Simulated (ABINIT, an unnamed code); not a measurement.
## CsPbF3 (Pm-3m): one start, several treatments of the self-energy

Aim: compare treatments of exchange, screening and correlation for the gap of CsPbF3 (Pm-3m).

Calculated with ABINIT 10.8.3; PBEsol and many-body steps on it, plane waves.

## Step 1: The structure

Symmetry: Pm-3m, No. 221, cubic system. The conventional cell has a = 4.775 Å, b = 4.775 Å, c = 4.775 Å, α = 90.00°, β = 90.00°, γ = 90.00°. Cs has 12 F at 3.38 Å nearest. Nearest to Pb lie 6 F at 2.39 Å. Nearest to F lie 2 Pb at 2.39 Å and 4 Cs at 3.38 Å. Farther neighbours and most contacts between anions are not listed.

The cell and positions come from the Crystallography Open Database and are kept as given unless a step says otherwise. Spin-orbit coupling is left out unless a step names it.

## Step 2: Empty states on the mesh, 2×2×2 mesh, 216 bands

This step: ABINIT 10.8.3; DFT, PBEsol, plane waves, norm-conserving pseudopotentials.

The sums over transitions need many empty states on a uniform mesh; this step solves for them.

run.abi

```
acell 3*1.0 Angstrom
rprim 
  4.774800000000 0.000000000000 0.000000000000
  0.000000000000 4.774800000000 0.000000000000
  0.000000000000 0.000000000000 4.774800000000
ntypat 3
znucl 55 82 9
natom 5
typat 1 2 3 3 3
xred 
  0.500000000000 0.500000000000 0.500000000000
  0.000000000000 0.000000000000 0.000000000000
  0.500000000000 0.000000000000 0.000000000000
  0.000000000000 0.500000000000 0.000000000000
  0.000000000000 0.000000000000 0.500000000000
pp_dirpath "pseudos"
pseudos "Cs.upf, Pb.upf, F.upf"
ecut 36
ngkpt 2 2 2
nshiftk 1
shiftk 0 0 0
kptopt 1
chksymbreak 0
iscf -2
irdden 1
istwfk *1
nband 216
nbdbuf 18
tolwfr 1e-09
nstep 60
prtvol 0
indata_prefix "in"
outdata_prefix "out"
tmpdata_prefix "tmp"
```

Run with:

```
OMP_NUM_THREADS=1 mpirun -n 4 abinit run.abi > log
```

Numbers of over 12 decimals in the logs are rounded to 6 here.

Output:

```text
.Version 10.8.3 of ABINIT. v10.8.2 released Aug 2026.

 Symmetries : space group Pm -3 m (#221); Bravais cP (primitive cubic)
[... echo of the input left out ...]
== DATASET  1 ==================================================================
-   mpi_nproc: 4, omp_nthreads: 1 (-1 if OMP is not activated)

--- !DatasetInfo
iteration_state: {dtset: 1, }
dimensions: {natom: 5, nkpt: 4, mband: 216, nsppol: 1, nspinor: 1, nspden: 1, mpw: 7624, }
cutoff_energies: {ecut:  36.0, pawecutdg:  -1.0, }
[...]
2.80023    2.84757    2.84757    2.84757    2.87053    2.87053    2.87053    2.87471
   2.87471    2.87471    2.91155    2.91155    2.92161    2.97109    2.97117    2.98101
 prteigrs : prtvol=0 or 1, do not print more k-points.

== END DATASET(S) ==============================================================
================================================================================

 -outvars: echo values of variables after computation  --------
            nband         216
             nkpt           4
          spgroup         221
 [... the other variables as echoed above ...]

 Calculation completed.
```

The job ended after 76 s (4 MPI ranks of Arm Neoverse V2, shared host; peak memory 0.48 GiB; 5.1 min of CPU time).

This step gave:

| Item | Value |
| --- | --- |
| gap | 2.530 eV |
| k of the valence top | 0.5, 0.5, 0.5 |
| k of the conduction bottom | 0.5, 0.5, 0.5 |
| least direct gap | 2.530 eV |
| k points computed | 4 |
| lowest point of the top converged band, above the valence top | 72.4351 eV |

On this mesh the gap is 2.530 eV.

The density comes from a self-consistent run that is not shown.

## Step 3: Screening, 2×2×2 mesh, 94 bands, screening to 114.3 eV

The RPA dielectric matrix is built and inverted for each q.

This step: RPA screening on PBEsol, plane waves, norm-conserving pseudopotentials.

run.abi, as its differences from that of step 2:

```diff
@@ -23,10 +23,11 @@
 chksymbreak 0
-iscf -2
-irdden 1
 istwfk *1
-nband 216
-nbdbuf 18
-tolwfr 1e-09
-nstep 60
-prtvol 0
+occopt 1
+irdwfk 1
+optdriver 3
+nband 94
+ecuteps 4.2
+inclvkb 2
+awtr 1
+symchi 1
 indata_prefix "in"
```

Output:

```text
.Version 10.8.3 of ABINIT. v10.8.2 released Aug 2026.

 Symmetries : space group Pm -3 m (#221); Bravais cP (primitive cubic)
[... echo of the input left out ...]
== DATASET  1 ==================================================================
-   mpi_nproc: 4, omp_nthreads: 1 (-1 if OMP is not activated)

--- !DatasetInfo
iteration_state: {dtset: 1, }
dimensions: {natom: 5, nkpt: 4, mband: 94, nsppol: 1, nspinor: 1, nspden: 1, mpw: 7624, }
cutoff_energies: {ecut:  36.0, pawecutdg:  -1.0, }
electrons: {nelect:   4.40000000E+01, charge:   0.00000000E+00, occopt:   1.00000000E+00, tsmear:   1.00000000E-02, }

 SCREENING: Calculation of the susceptibility and dielectric matrices

 Based on a program developped by R.W. Godby, V. Olevano, G. Onida, and L. Reining.
 Incorporated in ABINIT by V. Olevano, G.-M. Rignanese, and M. Torrent.
.Using double precision arithmetic ; gwpc =  8

[... cell and pseudopotentials left out ...]
--------------------------------------------------------------------------------

 ==== K-mesh for the wavefunctions ====
 Number of points in the irreducible wedge :     4
[... list of points left out ...]
 Together with 48 symmetry operations and time-reversal symmetry
 yields     8 points in the full Brillouin Zone.

 ==== Q-mesh for the screening function ====
 Number of points in the irreducible wedge :     4
[... list of points left out ...]
 Together with 48 symmetry operations and time-reversal symmetry
 yields     8 points in the full Brillouin Zone.

 setmesh: FFT mesh size selected  =    36x   36x   36
          total number of points  =        46656

 vcoul_init : cutoff-mode = AUXILIARY_FUNCTION
 q-points for optical limit:   1
     1)      0.000010    0.000020    0.000030

- screening: taking advantage of time-reversal symmetry
- Maximum band index for partially occupied states nbvw = 22
- Remaining bands to be divided among processors   nbcw = 72
- Number of bands treated by each node ~18

 Number of electrons calculated from density =   44.0000; Expected =   44.0000
 average of density, n =  0.059895
 r_s =    1.5855
 omega_plasma =   23.6075 [eV]

 calculating chi0 at frequencies [eV] :
  1    0.000000E+00    0.000000E+00
  2    0.000000E+00    2.360755E+01

--------------------------------------------------------------------------------
  q-point number  1        q = ( 0.000000, 0.000000, 0.000000) [r.l.u.]
--------------------------------------------------------------------------------
[... chi0 elements left out ...]
 For q-point:  0.000010 0.000020 0.000030
  dielectric constant =   4.4464
  dielectric constant without local fields =   5.1510

  Average fulfillment of the sum rule on Im[epsilon] for q-point    1 :     46.22  [%]
[... wings left out ...]
  q-point number  2        q = ( 0.500000, 0.000000, 0.000000) [r.l.u.]
--------------------------------------------------------------------------------
[... chi0 elements left out ...]
  Average fulfillment of the sum rule on Im[epsilon] for q-point    2 :     56.53  [%]

 [... 2 further q-points ...]
```

It took 16 s on 4 MPI ranks; peak memory 1.1 GiB.

This step gave:

* ε∞ with local fields, on this mesh, along the program's q direction: 4.446
* the same without local fields: 5.151
* plasma frequency: 23.61 eV
* plane waves in the screening matrix: 305

Local fields lower ε∞ by 14 %. On a Γ-centred mesh this coarse the value itself is usually too large, while a short band sum pulls it down.

## Step 4: G0W0, Godby-Needs plasmon pole

The self-energy is evaluated for the states that the input lists, and the levels follow from it, in one-shot runs by the linearised quasiparticle equation.

This step: G0W0 on PBEsol, plane waves, norm-conserving pseudopotentials.

run.abi, as its differences from that of step 3:

```diff
@@ -26,8 +26,17 @@
 irdwfk 1
-optdriver 3
+optdriver 4
 nband 94
+gwcalctyp 0
+ecutsigx 36
+symsigma 1
+nkptgw 2
+kptgw 
+  0.5000000000 0.5000000000 0.5000000000
+  0.0000000000 0.0000000000 0.0000000000
+bdgw 
+  19 25
+  20 25
 ecuteps 4.2
-inclvkb 2
-awtr 1
-symchi 1
+irdscr 1
+ppmodel 1
 indata_prefix "in"
```

Output:

```text
.Version 10.8.3 of ABINIT. v10.8.2 released Aug 2026.

 Symmetries : space group Pm -3 m (#221); Bravais cP (primitive cubic)
[... echo of the input left out ...]
== DATASET  1 ==================================================================
-   mpi_nproc: 4, omp_nthreads: 1 (-1 if OMP is not activated)

--- !DatasetInfo
iteration_state: {dtset: 1, }
dimensions: {natom: 5, nkpt: 4, mband: 94, nsppol: 1, nspinor: 1, nspden: 1, mpw: 7624, }
cutoff_energies: {ecut:  36.0, pawecutdg:  -1.0, }
electrons: {nelect:   4.40000000E+01, charge:   0.00000000E+00, occopt:   1.00000000E+00, tsmear:   1.00000000E-02, }

 SIGMA: Calculation of the GW corrections

 Based on a program developped by R.W. Godby, V. Olevano, G. Onida, and L. Reining.
 Incorporated in ABINIT by V. Olevano, G.-M. Rignanese, and M. Torrent.
.Using double precision arithmetic ; gwpc =  8

[... cell and pseudopotentials left out ...]
--------------------------------------------------------------------------------

 ==== K-mesh for the wavefunctions ====
 Number of points in the irreducible wedge :     4
[... list of points left out ...]
 Together with 48 symmetry operations and time-reversal symmetry
 yields     8 points in the full Brillouin Zone.

 ==== Q-mesh for screening function ====
 Number of points in the irreducible wedge :     4
[... list of points left out ...]
 Together with 48 symmetry operations and time-reversal symmetry
 yields     8 points in the full Brillouin Zone.

 vcoul_init : cutoff-mode = AUXILIARY_FUNCTION
 q-points for optical limit:   1
     1)      0.000010    0.000020    0.000030
 setmesh: FFT mesh size selected  =    50x   50x   50
          total number of points  =       125000

 Number of electrons calculated from density =   44.0000; Expected =   44.0000
 average of density, n =  0.059895
 r_s =    1.5855
 omega_plasma =   23.6075 [eV]

 === KS Band Gaps ===
  >>>> For spin  1
   Minimum direct gap =   2.5304 [eV], located at k-point      :   0.5000  0.5000  0.5000
   Fundamental gap    =   2.5304 [eV], Top of valence bands at :   0.5000  0.5000  0.5000
                                       Bottom of conduction at :   0.5000  0.5000  0.5000
 SIGMA fundamental parameters:
 PLASMON POLE MODEL  1
 number of plane-waves for SigmaX                 7521
 number of plane-waves for SigmaC and W            305
 number of plane-waves for wavefunctions          7521
 number of bands                                    94
 number of independent spin polarizations            1
 number of spinorial components                      1
 number of k-points in IBZ                           4
 number of q-points in IBZ                           4
 number of symmetry operations                      48
 number of k-points in BZ                            8
 number of q-points in BZ                            8
 number of frequencies for dSigma/dE                 9
 frequency step for dSigma/dE [eV]                0.25
 number of omega for Sigma on real axis              0
 max omega for Sigma on real axis  [eV]           0.00
 zcut for avoiding poles [eV]                     0.10

 EPSILON^-1 parameters (SCR file):
 dimension of the eps^-1 matrix on file            305
 dimension of the eps^-1 matrix used               305
 number of plane-waves for wavefunctions          7521
 number of bands                                    94
 number of q-points in IBZ                           4
 number of frequencies                               2
 number of real frequencies                          1
 number of imag frequencies                          1

 matrix elements of self-energy operator (all in [eV])

 Perturbative Calculation

--- !SelfEnergy_ee
iteration_state: {dtset: 1, }
kpoint     : [   0.500,    0.500,    0.500, ]
spin       : 1
KS_gap     :    2.530
QP_gap     :    4.113
Delta_QP_KS:    1.583
data: !SigmaeeData |
     Band     E0 <VxcDFT>   SigX SigC(E0)      Z dSigC/dE  Sig(E)    E-E0       E
       19  -0.527 -21.827 -29.360   6.104   0.758  -0.319 -22.910  -1.082  -1.610
       20  -0.527 -21.827 -29.360   6.104   0.758  -0.319 -22.910  -1.082  -1.610
       21  -0.527 -21.827 -29.360   6.104   0.758  -0.319 -22.910  -1.082  -1.610
       22   3.048 -21.458 -25.605   3.417   0.796  -0.257 -22.039  -0.581   2.467
       23   5.579  -9.904  -6.117  -2.608   0.850  -0.177  -8.902   1.002   6.581
       24   5.579  -9.904  -6.117  -2.608   0.850  -0.177  -8.902   1.002   6.581
[...]
--- !SelfEnergy_ee
iteration_state: {dtset: 1, }
kpoint     : [   0.000,    0.000,    0.000, ]
spin       : 1
KS_gap     :    8.096
QP_gap     :   10.028
Delta_QP_KS:    1.931
data: !SigmaeeData |
     Band     E0 <VxcDFT>   SigX SigC(E0)      Z dSigC/dE  Sig(E)    E-E0       E
[...]
23   7.407  -7.730  -3.425  -3.298   0.860  -0.163  -6.864   0.866   8.273
       24   7.539  -7.580  -3.310  -3.133   0.858  -0.165  -6.604   0.976   8.515
       25   7.539  -7.580  -3.310  -3.133   0.858  -0.165  -6.604   0.976   8.515

== END DATASET(S) ==============================================================
================================================================================

 -outvars: echo values of variables after computation  --------
           etotal      0.0000000000E+00
            nband          94
             nkpt           4
          spgroup         221
 [... the other variables as echoed above ...]

 Calculation completed.
```

Elapsed: 8.8 s, on 4 MPI ranks; peak memory 0.9 GiB; 35 s of CPU time.

This step gave:

```yaml
g0w0_gap_on_the_points_computed: 4.114 eV
starting_gap_on_the_mesh: 2.530 eV
k_of_the_valence_top: 0.5, 0.5, 0.5
k_of_the_conduction_bottom: 0.5, 0.5, 0.5
z_at_the_valence_top: 0.796
z_at_the_conduction_bottom: 0.85
least_direct_g0w0_gap_on_the_computed_points: 4.114 eV
```

The gap on the mesh goes from 2.53 eV to 4.11 eV, a correction of +1.58 eV.

## Step 5: G0W0, von der Linden-Horsch plasmon pole

run.abi, as its differences from that of step 4:

```diff
@@ -40,3 +40,3 @@
 irdscr 1
-ppmodel 1
+ppmodel 3
 indata_prefix "in"
```

Output:

```text
.Version 10.8.3 of ABINIT. v10.8.2 released Aug 2026.

 Symmetries : space group Pm -3 m (#221); Bravais cP (primitive cubic)
[... echo of the input left out ...]
== DATASET  1 ==================================================================
-   mpi_nproc: 4, omp_nthreads: 1 (-1 if OMP is not activated)

--- !DatasetInfo
iteration_state: {dtset: 1, }
dimensions: {natom: 5, nkpt: 4, mband: 94, nsppol: 1, nspinor: 1, nspden: 1, mpw: 7624, }
cutoff_energies: {ecut:  36.0, pawecutdg:  -1.0, }
electrons: {nelect:   4.40000000E+01, charge:   0.00000000E+00, occopt:   1.00000000E+00, tsmear:   1.00000000E-02, }

 SIGMA: Calculation of the GW corrections

 Based on a program developped by R.W. Godby, V. Olevano, G. Onida, and L. Reining.
 Incorporated in ABINIT by V. Olevano, G.-M. Rignanese, and M. Torrent.
.Using double precision arithmetic ; gwpc =  8

[... cell and pseudopotentials left out ...]
--------------------------------------------------------------------------------

 ==== K-mesh for the wavefunctions ====
 Number of points in the irreducible wedge :     4
[... list of points left out ...]
 Together with 48 symmetry operations and time-reversal symmetry
 yields     8 points in the full Brillouin Zone.

 ==== Q-mesh for screening function ====
 Number of points in the irreducible wedge :     4
[... list of points left out ...]
 Together with 48 symmetry operations and time-reversal symmetry
 yields     8 points in the full Brillouin Zone.

 vcoul_init : cutoff-mode = AUXILIARY_FUNCTION
 q-points for optical limit:   1
     1)      0.000010    0.000020    0.000030
 setmesh: FFT mesh size selected  =    50x   50x   50
          total number of points  =       125000

 Number of electrons calculated from density =   44.0000; Expected =   44.0000
[...]
number of omega for Sigma on real axis              0
 max omega for Sigma on real axis  [eV]           0.00
 zcut for avoiding poles [eV]                     0.10

 EPSILON^-1 parameters (SCR file):
 dimension of the eps^-1 matrix on file            305
 dimension of the eps^-1 matrix used               305
 number of plane-waves for wavefunctions          7521
 number of bands                                    94
 number of q-points in IBZ                           4
 number of frequencies                               2
 number of real frequencies                          1
 number of imag frequencies                          1

 matrix elements of self-energy operator (all in [eV])

 Perturbative Calculation

--- !SelfEnergy_ee
iteration_state: {dtset: 1, }
kpoint     : [   0.500,    0.500,    0.500, ]
spin       : 1
KS_gap     :    2.530
QP_gap     :    4.041
Delta_QP_KS:    1.511
data: !SigmaeeData |
     Band     E0 <VxcDFT>   SigX SigC(E0)      Z dSigC/dE  Sig(E)    E-E0       E
       19  -0.527 -21.827 -29.360   6.023   0.857  -0.167 -23.121  -1.293  -1.821
       20  -0.527 -21.827 -29.360   6.023   0.857  -0.167 -23.121  -1.293  -1.821
       21  -0.527 -21.827 -29.360   6.023   0.857  -0.167 -23.121  -1.293  -1.821
[...]
--- !SelfEnergy_ee
iteration_state: {dtset: 1, }
kpoint     : [   0.000,    0.000,    0.000, ]
spin       : 1
KS_gap     :    8.096
QP_gap     :   10.125
Delta_QP_KS:    2.029
data: !SigmaeeData |
     Band     E0 <VxcDFT>   SigX SigC(E0)      Z dSigC/dE  Sig(E)    E-E0       E
[...]
24   7.539  -7.580  -3.310  -3.307   0.909  -0.100  -6.706   0.875   8.414
       25   7.539  -7.580  -3.310  -3.307   0.909  -0.100  -6.706   0.875   8.414

== END DATASET(S) ==============================================================
================================================================================

 -outvars: echo values of variables after computation  --------
           etotal      0.0000000000E+00
            nband          94
             nkpt           4
          spgroup         221
 [... the other variables as echoed above ...]

 Calculation completed.
```

The job ended after 6.1 s (4 MPI ranks; peak memory 0.7 GiB; 24 s of CPU time).

This step gave:

```
G0W0 gap on the points computed              : 4.041 eV
starting gap on the mesh                     : 2.530 eV
k of the valence top                         : 0.5, 0.5, 0.5
k of the conduction bottom                   : 0.5, 0.5, 0.5
Z at the valence top                         : 0.868
Z at the conduction bottom                   : 0.902
least direct G0W0 gap on the computed points : 4.041 eV
```

Against G0W0 in ABINIT (2×2×2 mesh, 94 bands, screening to 114.3 eV, Godby-Needs plasmon pole), the gap moves by −0.073 eV.

## Step 6: G0W0, Hybertsen-Louie plasmon pole

run.abi, as its differences from that of step 5:

```diff
@@ -40,3 +40,3 @@
 irdscr 1
-ppmodel 3
+ppmodel 2
 indata_prefix "in"
```

Output:

```text
.Version 10.8.3 of ABINIT. v10.8.2 released Aug 2026.

 Symmetries : space group Pm -3 m (#221); Bravais cP (primitive cubic)
[... echo of the input left out ...]
== DATASET  1 ==================================================================
-   mpi_nproc: 4, omp_nthreads: 1 (-1 if OMP is not activated)

--- !DatasetInfo
iteration_state: {dtset: 1, }
dimensions: {natom: 5, nkpt: 4, mband: 94, nsppol: 1, nspinor: 1, nspden: 1, mpw: 7624, }
cutoff_energies: {ecut:  36.0, pawecutdg:  -1.0, }
[...]
Band     E0 <VxcDFT>   SigX SigC(E0)      Z dSigC/dE  Sig(E)    E-E0       E
[...]
24   7.539  -7.580  -3.310  -3.279   0.894  -0.119  -6.694   0.886   8.425
       25   7.539  -7.580  -3.310  -3.279   0.894  -0.119  -6.694   0.886   8.425

== END DATASET(S) ==============================================================
================================================================================

 -outvars: echo values of variables after computation  --------
           etotal      0.0000000000E+00
            nband          94
             nkpt           4
          spgroup         221
 [... the other variables as echoed above ...]

 Calculation completed.
```

Run time: 8.7 s. Hardware: 4 MPI ranks; peak memory 0.89 GiB.

This step gave:

```
G0W0 gap on the points computed              : 4.291 eV
starting gap on the mesh                     : 2.530 eV
k of the valence top                         : 0.5, 0.5, 0.5
k of the conduction bottom                   : 0.5, 0.5, 0.5
least direct G0W0 gap on the computed points : 4.291 eV
```

Against G0W0 in ABINIT (2×2×2 mesh, 94 bands, screening to 114.3 eV, Godby-Needs plasmon pole), the gap moves by +0.177 eV.

(Part 1 of 2 ends here.)

[Paths, hosts, dates, memory and timing lines, banners, echoed tables and standing remarks are left out of the program output.]

[Logs are printed without paths, hosts, clocks, repeated set-up lines and the standing remarks that a program may print on its own settings, such as how far it seeks lower states.]

[Runs of the session that timed out or met a known fault of the program may be left out.]

[Hosts, paths, dates, database ids (printed as entryN), source tags and the programs' standing remarks are cut or masked in the printed files.]

[G0W0 gaps are taken among the corrected bands and points alone; a level outside them can change the order at an edge.]

[Where the unnamed code stands beside ABINIT at settings called matched, ABINIT's density can come from a denser mesh and the files from another edition; pairs whose starting gaps differed by over 0.03 eV were left out, so agreement reads better than it is.]
